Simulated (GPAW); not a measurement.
## K2Se (Fm-3m): G0W0 on several meshes in GPAW

Wanted: mesh dependence and cost of G0W0 for K2Se (Fm-3m).

Program: GPAW 26.7.0. Level of theory: LDA and many-body steps on it, plane waves. Results are calculated unless marked as measured.

### 1. Set-up

The structure is cubic, space group Fm-3m (No. 225). Conventional cell: a = 7.676 Å, b = 7.676 Å, c = 7.676 Å, α = 90.00°, β = 90.00°, γ = 90.00°. K has 4 Se at 3.32 Å nearest. Se has 8 K at 3.32 Å nearest. Farther neighbours and most contacts between anions are not listed.

Structure file:

```cif
data_structure
_symmetry_space_group_name_H-M 'Fm-3m'
_symmetry_Int_Tables_number 225
_cell_length_a 7.6760
_cell_length_b 7.6760
_cell_length_c 7.6760
_cell_angle_alpha 90.000
_cell_angle_beta 90.000
_cell_angle_gamma 90.000
_cell_volume 452.28
loop_
_atom_site_label
_atom_site_type_symbol
_atom_site_symmetry_multiplicity
_atom_site_Wyckoff_symbol
_atom_site_fract_x
_atom_site_fract_y
_atom_site_fract_z
_atom_site_occupancy
K1 K 8 c 0.25000 0.75000 0.75000 1
Se1 Se 4 a 0.00000 0.00000 0.00000 1
```

The cell and positions come from the Crystallography Open Database and are kept as given unless a step says otherwise.

### 2. Empty states on the mesh, 2×2×2 mesh, 390 bands

This step: GPAW 26.7.0; DFT, LDA, plane waves, PAW.

The sums over transitions need many empty states on a uniform mesh; this step solves for them.

Contents of run.py:

```python
import json
import numpy as np
from gpaw.mpi import world
from gpaw import GPAW

calc = GPAW('gs.gpw').fixed_density(kpts={'size': (2, 2, 2), 'gamma': True},
    parallel={'domain': 1, 'band': 1},
    txt='nscf.txt')
calc.diagonalize_full_hamiltonian(nbands=390)
calc.write('full.gpw', mode='all')
res = {}
kpts = calc.get_ibz_k_points()
res['kpts'] = kpts
res['eigenvalues'] = [calc.get_eigenvalues(kpt=k) for k in range(len(kpts))]
res['n_electrons'] = calc.get_number_of_electrons()

if world.rank == 0:
    with open('result.json', 'w') as f:
        json.dump(res, f, default=lambda x: x.tolist())
```

Command:

```sh
> mpirun -n 3 gpaw python run.py
```

Numbers of over 12 decimals in the logs are rounded to 6 here.

The program printed:

```text
Diagonalizing LCAO Hamiltonian
Converting LCAO to pw mode
convergence criteria:
- Maximum integral of absolute [eigenst]ate change: 4e-08 eV^2 / valence electron
maximum number of iterations: 100

SCF iterations
|iter     |     time |      energy | eigst |  dens |
|iter:   1|  |             | +1.12 |       |
|iter:   2|  |             | +0.04 |       |
|iter:   3|  |             | +0.39 |       |
[...]
|iter:  27|  |             | -7.15 |       |
|iter:  28|  |             | -7.39 |       |
|iter:  29|  |             | -7.62c|       |
SCF steps: 29
  __  _  _
 | _ |_)|_||  |
 |__||  | ||/\| - 26.7.0

Input parameters:
  mode=PW(ecut=450.000000),
  convergence={'density': 1e-06, 'bands': -3},
  gpts=array([27, 27, 27]),
  kpts=MonkhorstPack(size=(2, 2, 2), gamma=True),
  maxiter=100,
  nbands=19,
  occupations=Occupations(name='fermi-dirac', width=0.001, fixmagmom=False),
  parallel={'domain': 1, 'band': 1},
  xc=XC(name='LDA')
Matrix size: 2445x2445
# Writing to full.gpw (mode='all')
  [... matrices ...]

timing:  # [seconds]
  Total: 12.168  # ━━━━━━━━━━━━━━━━━━━━━━━━━━━━━━━━━━━━━━━━━━━━━━━━━━━━━━━━━━
```

Run time: 17 s. Hardware: 3 MPI ranks of Arm Neoverse V2, shared host; peak memory 1.6 GiB; 49 s of CPU time.

This step gave:

- gap: 1.903 eV
- k of the valence top: 0.5, 0.5, 0
- k of the conduction bottom: 0, 0, 0
- least direct gap: 2.040 eV
- k points computed: 3
- lowest point of the top converged band, above the valence top: 123.1408 eV

On this mesh the gap is 1.903 eV.

### 3. 2×2×2

G0W0 replaces the xc potential by the self-energy, built once from these orbitals. Only a window of levels is corrected, while the sums run over the empty bands that the input names.

This step: G0W0 on LDA, plane waves, PAW.

Contents of run.py:

```python
import json
import numpy as np
from gpaw.mpi import world
from gpaw.response.g0w0 import G0W0

gw = G0W0('full.gpw',
    filename='gw',
    kpts=[0, 1],
    bands=(10, 14),
    ecut=39,
    nbands=62,
    integrate_gamma='WS',
    ppa=True)
gw.calculate()
res = {mode: {k: v for k, v in r.items() if k != 'sigma_eskwn'}
       for mode, r in gw.all_results.items()}

if world.rank == 0:
    with open('result.json', 'w') as f:
        json.dump(res, f, default=lambda x: x.tolist())
```

Command:

```sh
> mpirun -n 4 gpaw python run.py
```

The program printed:

```text
Using integrator: PointIntegrator
FrequencyGridDescriptor(from 0.000+0.000j to 0.000+27.211j eV, 2 points)
Nonperiodic BCs:  [False False False]
Using integrator: PointIntegrator
FrequencyGridDescriptor(from 0.000+0.000j to 0.000+27.211j eV, 2 points)
Nonperiodic BCs:  [False False False]
  ___  _ _ _
 |   || | | |
 | | || | | |
 |__ ||_____|
 |___|

BZ k-points: Symmetries present (total): 48

  [... matrices ...]
8 k-points: 2 x 2 x 2 Monkhorst-Pack grid + [1/4,1/4,1/4]
3 k-points in the irreducible part of the Brillouin zone
       k-points in crystal coordinates                weights
   0:     0.00000000    0.00000000    0.00000000          1/8
   1:     0.50000000    0.50000000    0.00000000          3/8
   2:     0.50000000    0.50000000    0.50000000          4/8

Distributing spins, k-points and bands (1 x 2 x 4) over 4 processes
Number of blocks: 1

Quasi particle states:
k-points (IBZ indices): [0, 1]
Band range: (10, 14)
  [... matrices ...]
Computational parameters:
Plane wave cut-off: 39 eV
Number of bands: 62
Coulomb cutoff: None
Broadening: 0.1 eV

fxc modes: GW
Kernel: RPA
Using Godby-Needs plasmon-pole approximation:
  Fitting energy: i*E0, E0 = 1.000 Hartree
Summing all q:

Calculating screened Coulomb potential
No Coulomb truncation
FrequencyGridDescriptor(from 0.000+0.000j to 0.000+27.211j eV, 2 points)
Removing empty qpoint cache files...

Calculating chi0 body with:
    Ground state adapter containing:
    Number of spins: 1
    Number of kpoints: 8
    Number of irreducible kpoints: 3
    Number of completely occupied states: 12
    Number of partially occupied states: 12
    Occupied states memory: 3.604065 M / cpu

    Linear response parametrization:
    q_c: [0.0, 0.0, 0.0]
    Number of frequency points: 2
    Planewave cutoff: 39.0
    Number of bands: 62
    Number of planewaves: 59
    Broadening (eta): 1e-06
    comm.size: 4
    kncomm.size: 4
    blockcomm.size: 1

    Memory estimate of potentially large arrays:
        chi0_wGG: 0.106232 M / cpu
Integrating chi0 body.

Symmetries of q_c:
    Direct symmetries (Uq -> q): 48
    Indirect symmetries (TUq -> q): 0
In total 48 allowed symmetries.

  [... matrices ...]
3 groups of equivalent kpoints. 62.5% reduction.

Integral kind: response function
Integrating chi0 head and wings.

Symmetries of q_c:
    Direct symmetries (Uq -> q): 48
    Indirect symmetries (TUq -> q): 0
In total 48 allowed symmetries.

  [... matrices ...]
3 groups of equivalent kpoints. 62.5% reduction.

Integral kind: response function wings

Calculating chi0 body with:
    Ground state adapter containing:
    Number of spins: 1
    Number of kpoints: 8
    Number of irreducible kpoints: 3
    Number of completely occupied states: 12
    Number of partially occupied states: 12
    Occupied states memory: 3.604065 M / cpu

    Linear response parametrization:
[... the further q-points ...]

Results:
f:      Occupation numbers
eps:     KS-eigenvalues [eV]
vxc:     KS vxc [eV]
exx:     Exact exchange [eV]
sigma:   Self-energies [eV]
dsigma:  Self-energy derivatives
Z:       Renormalization factors
qp:      QP-energies [eV]

k-point 0 (0): (0.000, 0.000, 0.000)                GW
band       f     eps     vxc     exx   sigma  dsigma       Z      qp
                                                                   GW
  10   1.000   0.817 -13.041 -15.906   2.104  -0.248   0.801   0.208
  11   1.000   0.817 -13.041 -15.906   2.102  -0.248   0.801   0.207
  12   0.000   2.858  -7.664  -3.836  -2.909  -0.194   0.838   3.627
  13   0.000   6.110  -9.349  -4.141  -3.160  -0.205   0.830   7.809

k-point 1 (1): (0.500, 0.500, 0.000)                GW
band       f     eps     vxc     exx   sigma  dsigma       Z      qp
                                                                   GW
  10   1.000   0.954 -13.523 -16.431   2.133  -0.248   0.801   0.333
  11   1.000   0.954 -13.523 -16.431   2.130  -0.248   0.801   0.331
  12   0.000   4.141  -6.537  -2.766  -2.887  -0.190   0.840   4.883
  13   0.000   5.697  -8.973  -4.133  -3.182  -0.203   0.831   7.075
```

Wall time 4.8 s (4 MPI ranks); peak memory 1.1 GiB.

This step gave:

- G0W0 gap on the points computed: 3.294 eV
- least direct G0W0 gap on the computed points: 3.419 eV
- Z at the valence top: 0.8013
- Z at the conduction bottom: 0.8376
- starting gap on the mesh: 1.903 eV
- k of the valence top: 0.5, 0.5, 0
- k of the conduction bottom: 0, 0, 0

The gap on the mesh goes from 1.90 eV to 3.29 eV, a correction of +1.39 eV.

### 4. Empty states on the mesh, 4×4×4 mesh, 72 bands

This step: DFT, LDA, plane waves, PAW.

Contents of run.py:

```python
import json
import numpy as np
from gpaw.mpi import world
from gpaw import GPAW

calc = GPAW('gs.gpw').fixed_density(kpts={'size': (4, 4, 4), 'gamma': True},
    nbands=84,
    convergence={'bands': 72},
    txt='nscf.txt')
calc.write('full.gpw', mode='all')
res = {}
kpts = calc.get_ibz_k_points()
res['kpts'] = kpts
res['eigenvalues'] = [calc.get_eigenvalues(kpt=k) for k in range(len(kpts))]
res['n_electrons'] = calc.get_number_of_electrons()

if world.rank == 0:
    with open('result.json', 'w') as f:
        json.dump(res, f, default=lambda x: x.tolist())
```

Command:

```sh
> mpirun -n 4 gpaw python run.py
```

The program printed:

```text
Diagonalizing LCAO Hamiltonian
Converting LCAO to pw mode
convergence criteria:
- Maximum integral of absolute [eigenst]ate change: 4e-08 eV^2 / valence electron
maximum number of iterations: 100

SCF iterations
|iter     |     time |      energy | eigst |  dens |
|iter:   1|  |             | +3.83 |       |
|iter:   2|  |             | +2.57 |       |
|iter:   3|  |             | +1.40 |       |
[...]
|iter:  11|  |             | -6.32 |       |
|iter:  12|  |             | -7.24 |       |
|iter:  13|  |             | -7.60c|       |
SCF steps: 13
  __  _  _
 | _ |_)|_||  |
 |__||  | ||/\| - 26.7.0

Input parameters:
  mode=PW(ecut=450.000000),
  convergence={'bands': 72},
  gpts=array([27, 27, 27]),
  kpts=MonkhorstPack(size=(4, 4, 4), gamma=True),
  maxiter=100,
  nbands=84,
  occupations=Occupations(name='fermi-dirac', width=0.001, fixmagmom=False),
  parallel={},
  xc=XC(name='LDA')
# Writing to full.gpw (mode='all')
  [... matrices ...]

timing:  # [seconds]
  Total: 0.028  # ━━━━━━━━━━━━━━━━━━━━━━━━━━━━━━━━━━━━━━━━━━━━━━━━━━━━━━━━━━━
```

It took 11 s on 4 MPI ranks; peak memory 0.75 GiB; 45 s of CPU time.

This step gave:

* gap: 1.903 eV
* k of the valence top: 0.5, 0.5, 0
* k of the conduction bottom: 0, 0, 0
* least direct gap: 2.040 eV
* k points computed: 8
* lowest point of the top converged band, above the valence top: 32.78 eV

On this mesh the gap is 1.903 eV.

### 5. 4×4×4

This step: G0W0 on LDA, plane waves, PAW.

Contents of run.py:

```python
import json
import numpy as np
from gpaw.mpi import world
from gpaw.response.g0w0 import G0W0

gw = G0W0('full.gpw',
    filename='gw',
    kpts=[0, 5],
    bands=(10, 14),
    ecut=39,
    nbands=62,
    integrate_gamma='WS',
    ppa=True)
gw.calculate()
res = {mode: {k: v for k, v in r.items() if k != 'sigma_eskwn'}
       for mode, r in gw.all_results.items()}

if world.rank == 0:
    with open('result.json', 'w') as f:
        json.dump(res, f, default=lambda x: x.tolist())
```

Command:

```sh
> mpirun -n 4 gpaw python run.py
```

The program printed:

```text
Using integrator: PointIntegrator
FrequencyGridDescriptor(from 0.000+0.000j to 0.000+27.211j eV, 2 points)
Nonperiodic BCs:  [False False False]
Using integrator: PointIntegrator
FrequencyGridDescriptor(from 0.000+0.000j to 0.000+27.211j eV, 2 points)
Nonperiodic BCs:  [False False False]
  ___  _ _ _
 |   || | | |
 | | || | | |
 |__ ||_____|
 |___|

BZ k-points: Symmetries present (total): 48

  [... matrices ...]
64 k-points: 4 x 4 x 4 Monkhorst-Pack grid + [1/8,1/8,1/8]
8 k-points in the irreducible part of the Brillouin zone
       k-points in crystal coordinates                weights
   0:     0.00000000    0.00000000    0.00000000          1/64
   1:     0.25000000    0.25000000    0.00000000          6/64
   2:     0.25000000    0.25000000    0.25000000          8/64
[...]
6:     0.50000000    0.50000000    0.25000000         24/64
   7:     0.50000000    0.50000000    0.50000000          4/64

Distributing spins, k-points and bands (1 x 2 x 4) over 4 processes
Number of blocks: 1

Quasi particle states:
k-points (IBZ indices): [0, 5]
Band range: (10, 14)
  [... matrices ...]
Computational parameters:
Plane wave cut-off: 39 eV
Number of bands: 62
Coulomb cutoff: None
Broadening: 0.1 eV

fxc modes: GW
Kernel: RPA
Using Godby-Needs plasmon-pole approximation:
  Fitting energy: i*E0, E0 = 1.000 Hartree
Summing all q:

Calculating screened Coulomb potential
No Coulomb truncation
FrequencyGridDescriptor(from 0.000+0.000j to 0.000+27.211j eV, 2 points)
Removing empty qpoint cache files...

Calculating chi0 body with:
    Ground state adapter containing:
    Number of spins: 1
    Number of kpoints: 64
    Number of irreducible kpoints: 8
    Number of completely occupied states: 12
    Number of partially occupied states: 12
[...]
Number of frequency points: 2
    Planewave cutoff: 39.0
    Number of bands: 62
    Number of planewaves: 59
    Broadening (eta): 1e-06
    comm.size: 4
    kncomm.size: 4
    blockcomm.size: 1

    Memory estimate of potentially large arrays:
        chi0_wGG: 0.106232 M / cpu
Integrating chi0 body.

Symmetries of q_c:
    Direct symmetries (Uq -> q): 48
    Indirect symmetries (TUq -> q): 0
In total 48 allowed symmetries.

  [... matrices ...]
8 groups of equivalent kpoints. 87.5% reduction.

Integral kind: response function
Integrating chi0 head and wings.

Symmetries of q_c:
    Direct symmetries (Uq -> q): 48
    Indirect symmetries (TUq -> q): 0
In total 48 allowed symmetries.

  [... matrices ...]
8 groups of equivalent kpoints. 87.5% reduction.

Integral kind: response function wings

Calculating chi0 body with:
    Ground state adapter containing:
    Number of spins: 1
    Number of kpoints: 64
    Number of irreducible kpoints: 8
    Number of completely occupied states: 12
    Number of partially occupied states: 12
    Occupied states memory: 3.604065 M / cpu

    Linear response parametrization:
[... the further q-points ...]

Results:
f:      Occupation numbers
eps:     KS-eigenvalues [eV]
vxc:     KS vxc [eV]
exx:     Exact exchange [eV]
sigma:   Self-energies [eV]
dsigma:  Self-energy derivatives
Z:       Renormalization factors
qp:      QP-energies [eV]

k-point 0 (0): (0.000, 0.000, 0.000)                GW
band       f     eps     vxc     exx   sigma  dsigma       Z      qp
                                                                   GW
  10   1.000   0.817 -13.041 -15.734   1.988  -0.248   0.801   0.253
  11   1.000   0.817 -13.041 -15.734   1.987  -0.248   0.801   0.252
  12   0.000   2.858  -7.664  -4.193  -2.609  -0.182   0.846   3.587
[...]
k-point 1 (5): (0.500, 0.500, 0.000)                GW
band       f     eps     vxc     exx   sigma  dsigma       Z      qp
                                                                   GW
[...]
12   0.000   4.141  -6.537  -2.873  -2.750  -0.181   0.847   4.915
  13   0.000   5.697  -8.973  -4.231  -3.049  -0.193   0.838   7.116
```

Elapsed: 18 s, on 4 MPI ranks; peak memory 1.3 GiB; 73 s of CPU time.

This step gave:

```yaml
g0w0_gap_on_the_points_computed: 3.223 eV
least_direct_g0w0_gap_on_the_computed_points: 3.335 eV
z_at_the_valence_top: 0.8016
z_at_the_conduction_bottom: 0.8461
starting_gap_on_the_mesh: 1.903 eV
k_of_the_valence_top: 0.5, 0.5, 0
k_of_the_conduction_bottom: 0, 0, 0
```

Against G0W0 in GPAW (2×2×2 mesh, 62 bands, screening to 39 eV, Godby-Needs plasmon pole), the gap moves by −0.071 eV.

### 6. Side by side

Times are wall times on 4 MPI ranks of Arm Neoverse V2, shared host, good to a factor of about two.

```tsv
run	mesh	bands	screening cutoff (eV)	DFT gap (eV)	gap on the mesh (eV)	direct (eV)	time
2×2×2	2×2×2	62	39	1.903	3.294	3.419	4.8 s
4×4×4	4×4×4	62	39	1.903	3.223	3.335	18 s
```

### 7. Results

* 2×2×2: 3.294 eV
* 4×4×4: 3.223 eV
* known limits: not at the basis limit; no spin-orbit coupling; coarse k mesh

**Reading.** 4×4×4: −0.071 eV against 2×2×2. Bands and cutoff are finite, so the gap is not at the basis limit. The miss can reach some tenths of an eV and take either sign; the mesh is an error of its own. These stock PAW sets were not made for GW; the filled d or f shell of Se lies in the frozen core, which bears on start and correction. In the G0W0 runs levels were corrected at 2 k points alone, so a gap called «on the mesh» is the least over those, and an edge elsewhere would be missed. The 2×2×2 mesh is coarse for this cell, which bears on the long-range parts of exchange and screening. Mesh or cutoff lie under what a gap needs, so these runs test behaviour and cost; their gaps are not to be quoted. The many-body steps are scalar-relativistic: spin-orbit coupling is not in them.

[Paths, hosts, dates, memory and timing lines, banners, echoed tables and standing remarks are left out of the program output.]

[Logs are printed without paths, hosts, clocks, repeated set-up lines and the standing remarks that a program may print on its own settings, such as how far it seeks lower states.]

[Runs of the session that timed out or met a known fault of the program may be left out.]

[Hosts, paths, dates, database ids (printed as entryN), source tags and the programs' standing remarks are cut or masked in the printed files.]
